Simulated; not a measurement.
# V_Li (0) in a 64-atom cell of LiF (Fm-3m), part 2 of 2

How does the lattice of LiF (Fm-3m) respond to V_Li at charge 0, and which states lie at the filling edge? The model is a cell of 64 host atoms with 1 Li taken out.

Plane-wave PAW DFT, PBEsol; relaxation and single points of a defect supercell.

So far: The structure; Relaxing the atoms, PBEsol.

### Step 3. Single point on the relaxed structure

Level of this step: plane-wave PAW DFT, PBEsol; single point of a neutral defect supercell on the structure relaxed with PBEsol; PAW set soft_1.

Defect states can disperse in a cell of this size, so the energy is taken again at a 2×2×2 shifted mesh, on the relaxed structure. This run also reports how far each state near the gap is spread, and the spin density at the nuclei.

The sampling is now a 2×2×2 shifted mesh.

q0_M1.point/input.yaml

```yaml
crystal:
  checkpoint: "../q0_M1.relax_smeared.run"
  host: checkpoint
basis:
  ecutwfc: 420
  xc_grid: 2
hamiltonian:
  xc: pbesol
  pseudopotentials: { kind: paw, paw: { folder: soft_1 }, xc_functional: pbe }
kpoints:
  mp_grid: { grid: [2, 2, 2], shift: [0.5, 0.5, 0.5] }
magnetization:
  spin_polarized: true
  initial_magnetization: 1
  spin_locking: { lock_magnetization: hard }
scf:
  occupations: { method: fermi_dirac, width: 0.01 }
  max_iter: 60
output:
  forces: true
  eigenvalues: true
  charged_corrections:
    epsilon: 2.09
    static_epsilon: 9.46
    defect_position: [0.5, 0.5, 0.5]
  eigenstates: { localisation: true }
  populations: true
  efg: {}
checkpoint:
  read: "../q0_M1.relax_smeared.run"
  write: "../q0_M1.point.run"
  compress: false
  write_wavefunctions: false
  write_every: 100000
```

The run is started by

```
$ dft run input.yaml --threads 4 --pin off --max-ram 7536MiB --backend cpu --events-out ev --progress --plain --runs-dir out
```

Numbers of over 12 decimals in the logs are rounded to 6 here.

What it wrote:

```text
[...]
crystal.checkpoint: the structure is that of <dir>, a `relax` run, at its step 4: its result, under pbesol at a charge of 0 e; 63 atoms read, 0 with a starting moment; crystal.structure_sha256 for this input is
[...]
Crystal: 63 atoms, lattice volume = 514.534 Å³
Basis set: ecut = 420 eV, 10059 PW (Γ), exchange–correlation on 108×108×108 points (8 copies of the dense FFT grid, shifted against one another)
Bands: 222, of which v1, the nominal top of the filled ones, is band 159 counted from 1 (158 counted from 0)
Symmetry: 1 space group operations
[...]
k-points: 4 of 8 (time reversal used)
[...]
Stability of the state it starts from, as read at its close in the collinear treatment: not read negative (Ritz values of 1 − χ₀K, real part plus size of imaginary part, from 0.99 to 1.0, by its mixing steps under no symmetry); [...]
Starting moments: Σ|m| = 1 μB on 63 of 63 sites; this step starts from the density that it was given
[...]
iter 1 solved again at ethr=2.35e-6 eV; its pass at ethr=3.10e-3 eV (dr2=7.44e-3 eV) is discarded
[...]
SCF iter  13: F=-32000.156080 eV  HF=-32000.156080 eV  |F-HF|=2.57e-8  |Δ(HF+E_count)|=   1.10e-8  Δρ=3.16e-6 (↑2.83e-6 ↓3.16e-6)  dr2=6.89e-8  dr2_m=2.50e-8  M=1.000 μB ∫|m|=1.058 μB  ethr=3.15e-11  ⟨swp⟩=3.4  Hψ=4471  notcnv=0
SCF 1 converged in 13 iterations: F = -32000.156080 eV  dr2 = 6.89e-8
[...]
SCF converged after 13 iterations
[...]
Magnetization: 1.0000 μB (159.0000 up, 158.0000 down)
Absolute magnetization: 1.0581 μB (∫|ρ↑−ρ↓|, with the PAW one-centre terms)
[...]
Per-site moments (μB) at R_I (Å): [(-5.923611934747315e-5, 0.824631), (-0.00015009, 0.822941), (-0.000156696, 0.823270), [... 60 left out ...]
Free energy (F): -32000.156080 eV
[...]
Internal energy: -32000.133826 eV  (E = F + TS)
E sigma→0 (E₀):  -32000.144953 eV
Entropy (-TS):   -0.022254 eV (-0.353 meV/atom)
Fermi energy:    0.834911 (↑ 5.558770, ↓ 0.834911) eV
[...]
--- Forces (eV/Å), atoms counted from 1 ---
  atom   1  Li    -0.00116863     0.00025127     0.00221828
  atom   2  Li     0.00272431    -0.00739418    -0.00773322
  [... 28 atoms left out ...]
  atom  31  F     -0.00702634    -0.00974635    -0.01002098
  [... 2 atoms left out ...]
  atom  34  Li    -0.00258786     0.00303216     0.00911932
  [... 9 atoms left out ...]
  atom  44  Li    -0.00835546     0.00349728    -0.00018780
  [... 1 atom left out ...]
  atom  46  F     -0.00799861    -0.00303840    -0.00936395
  [... 3 atoms left out ...]
  atom  50  Li     0.00158562     0.00352487     0.01413872
  atom  51  Li    -0.00253391    -0.00043650     0.00404728
  [... 1 atom left out ...]
  atom  53  F     -0.00766668    -0.00504023    -0.00726744
  [... 6 atoms left out ...]
  atom  60  F      0.00618455     0.00838386     0.00323823
  atom  61  F      0.00705214     0.00556097     0.00958569
  atom  62  F      0.00033747     0.00593228     0.00370273
  [... 1 atom left out ...]
  max |Σ_I F_I| component: 3.73e-5 eV/Å
--- PAW observables at the nuclei: V_zz in 10²¹ V/m², potentials from the cell's mean, atoms counted from 1 ---
  [... 60 lines on atoms farther from the defect left out ...]
  atom  31  F  V_zz =    +0.479887   η = 0.0519   by run symmetry: allowed
            electrostatic potential = -734.599494 V   contact ρ = 3115.430575 e/Å³   contact ρ_s (e/Å³): all electrons +0.013631, valence +0.140083
  [... 4 lines on atoms farther from the defect left out ...]
  atom  34  Li V_zz =    +0.018952   η = 0.1558   by run symmetry: allowed
[...]
atom  44  Li V_zz =    +0.020849   η = 0.1082   by run symmetry: allowed
[...]
atom  46  F  V_zz =    +0.364384   η = 0.1856   by run symmetry: allowed
[...]
atom  50  Li V_zz =    +0.020822   η = 0.1423   by run symmetry: allowed
[...]
atom  51  Li V_zz =    +0.020699   η = 0.1487   by run symmetry: allowed
[...]
atom  53  F  V_zz =    +0.305489   η = 0.1811   by run symmetry: allowed
[...]
atom  60  F  V_zz =    +0.585848   η = 0.0375   by run symmetry: allowed
[...]
atom  61  F  V_zz =    +0.610621   η = 0.0677   by run symmetry: allowed
[...]
atom  62  F  V_zz =    +0.305183   η = 0.0534   by run symmetry: allowed
[...]
--- Band table (eV; the first three rows and the last of 8) ---
[...]
[... further k-points left out ...]
--- Löwdin populations: 63 sites ---
  site symbol       q [e]    m [muB]
     0     Li      2.2209    -0.0003
     1     Li      2.2206    -0.0005
  [... 28 atoms left out ...]
    30      F      7.6741     0.0746
  [... 2 atoms left out ...]
    33     Li      2.2183    -0.0009
  [... 9 atoms left out ...]
    43     Li      2.2184    -0.0009
  [... 1 atom left out ...]
    45      F      7.6762     0.0719
  [... 3 atoms left out ...]
    49     Li      2.2184    -0.0009
    50     Li      2.2184    -0.0009
  [... 1 atom left out ...]
    52      F      7.6776     0.0700
  [... 6 atoms left out ...]
    59      F      7.6722     0.0772
    60      F      7.6720     0.0774
    61      F      7.6767     0.0713
  [... 1 atom left out ...]
  spilling = 0.005736 (of n_electrons = 317.000000)
```

The job ended after 90 s (4 threads of Arm Neoverse V1, shared host; peak memory 2.5 GiB).

Reading the cycles: dr2 is the Hartree energy of the density residual (eV), the measure of convergence; HF is the Harris–Foulkes estimate of the energy, which meets the free energy F at convergence.

Under PBEsol at a 2×2×2 shifted mesh the largest force component on this structure is 0.02 eV/Å.

From eigenstates.tsv, first k-point; energies on the run's zero. The participation number counts the atoms that a state is spread over, of 63; bands count from 0.

```
spin  band  energy (eV)  occupation  participation  largest share on  share
down   153        0.645        1.00           29.1                F5   0.06
down   154        0.718        1.00           29.2               F14   0.04
down   155        0.821        0.80           14.2               F53   0.16
down   156        0.822        0.79           15.4               F62   0.16
down   157        0.826        0.70           20.7               F31   0.13
down   158        0.828        0.68           17.1               F61   0.14
down   159       10.367        0.00           62.8               Li1   0.02
down   160       11.368        0.00           50.1                F8   0.03
down   161       11.415        0.00           53.2              Li35   0.03
down   162       11.416        0.00           53.2              Li17   0.03
down   163       11.575        0.00           57.3               Li1   0.03
  up   153        0.593        1.00           30.4               F39   0.06
  up   154        0.668        1.00           29.4               F15   0.04
  up   155        0.714        1.00           21.7               F61   0.10
  up   156        0.715        1.00           21.5               F62   0.10
  up   157        0.753        1.00           32.7               F46   0.05
  up   158        0.753        1.00           32.9               F62   0.04
  up   159       10.357        0.00           62.8               Li1   0.02
  up   160       11.354        0.00           49.8                F8   0.03
  up   161       11.405        0.00           53.4              Li35   0.03
  up   162       11.405        0.00           53.3              Li17   0.03
  up   163       11.571        0.00           57.2               Li1   0.03
```

Valence electrons by atom (Löwdin), nearest atoms first, with the excess over far atoms of the same element, which can also hold differences between inequivalent host sites (the log counts sites from 0):

```
atom  distance from the centre (Å)  electrons  excess
 F46                          2.10      7.676  -0.027
 F53                          2.10      7.678  -0.026
 F61                          2.10      7.672  -0.031
 F60                          2.10      7.672  -0.031
 F31                          2.10      7.674  -0.029
 F62                          2.10      7.677  -0.027
Li34                          2.76      2.218  -0.002
Li51                          2.76      2.218  -0.002
```

The largest moments in the atoms' spheres: F61 0.07, F60 0.07, F31 0.07, F46 0.07, F62 0.06, F53 0.06 μB.

Isotropic hyperfine couplings from the contact spin densities (Fermi contact term with core polarisation, no dipolar part), the largest:

```
atom  isotope  distance from the centre (Å)  contact spin density (e/Å³)  A (MHz)
 F61      19F                          2.10                       0.0143      8.9
 F60      19F                          2.10                       0.0142      8.9
 F31      19F                          2.10                       0.0136      8.5
 F46      19F                          2.10                       0.0131      8.1
 F62      19F                          2.10                       0.0129      8.0
 F53      19F                          2.10                       0.0127      7.9
 F37      19F                          4.48                      0.00549      3.4
 F38      19F                          4.48                      0.00541      3.4
 F47      19F                          4.48                      0.00505      3.1
 F30      19F                          4.48                      0.00503      3.1
```

### Step 4. Summary of results

```yaml
charge: 0
total_moment: 1.00 μB, locked in the input
energy_gained_in_the_first_finished_relaxation_of_this_state_as_set_up: 0.60 eV, from the randomly displaced start
largest_displacement_from_the_ideal_sites: 0.10 Å
atoms_nearest_to_the_centre: F 2.10, F 2.10, F 2.10, F 2.10, F 2.10, F 2.10 Å
states_at_the_filling_edge: filled in part
largest_moment_in_an_atom_s_sphere: 0.07 μB on F61; 5 others come within a tenth of that
```

In words: At charge 0 the cell relaxes by 0.60 eV from its start (a figure that depends in part on that start) in its first finished relaxation; after the last one (PBEsol) atoms stand up to 0.10 Å from the ideal sites. place-levels (PBEsol) holds charge 0 at 1 μB, and puts (+1/0) at 0.00 eV (with band filling) and (0/−1) at 0.26 eV above the valence top, with a gap of 9.06 eV. The energy fell by 0.597 eV from the randomly displaced start; against the sites as typed, F62 ends farthest off, by 0.10 Å. Under PBEsol at a 2×2×2 shifted mesh, some levels at the filling edge are filled in part, under a smearing of 0.01 eV. Under PBEsol the spin or a carrier reads as spread out; as far as it is, those hyperfine couplings shrink as the cell grows and aren't those of a centre alone. Fixed occupations did not converge here, and a width of 0.01 eV did. What this leaves open: the images are only 8.0 Å apart; PBEsol makes the gap too small and tends to spread out bound carriers.

[Logs are printed without paths, hosts, clocks, repeated set-up lines and the standing remarks that a program may print on its own settings, such as how far it seeks lower states.]

[Hosts, paths, dates, database ids (printed as entryN), source tags and the programs' standing remarks are cut or masked in the printed files.]

[A defect's name tells the site on which it was built; relaxed atoms can leave that site.]

[For some hosts the program warned that the k-mesh of the response run may be too coarse for force constants and the static dielectric constant; such warnings are not shown here.]
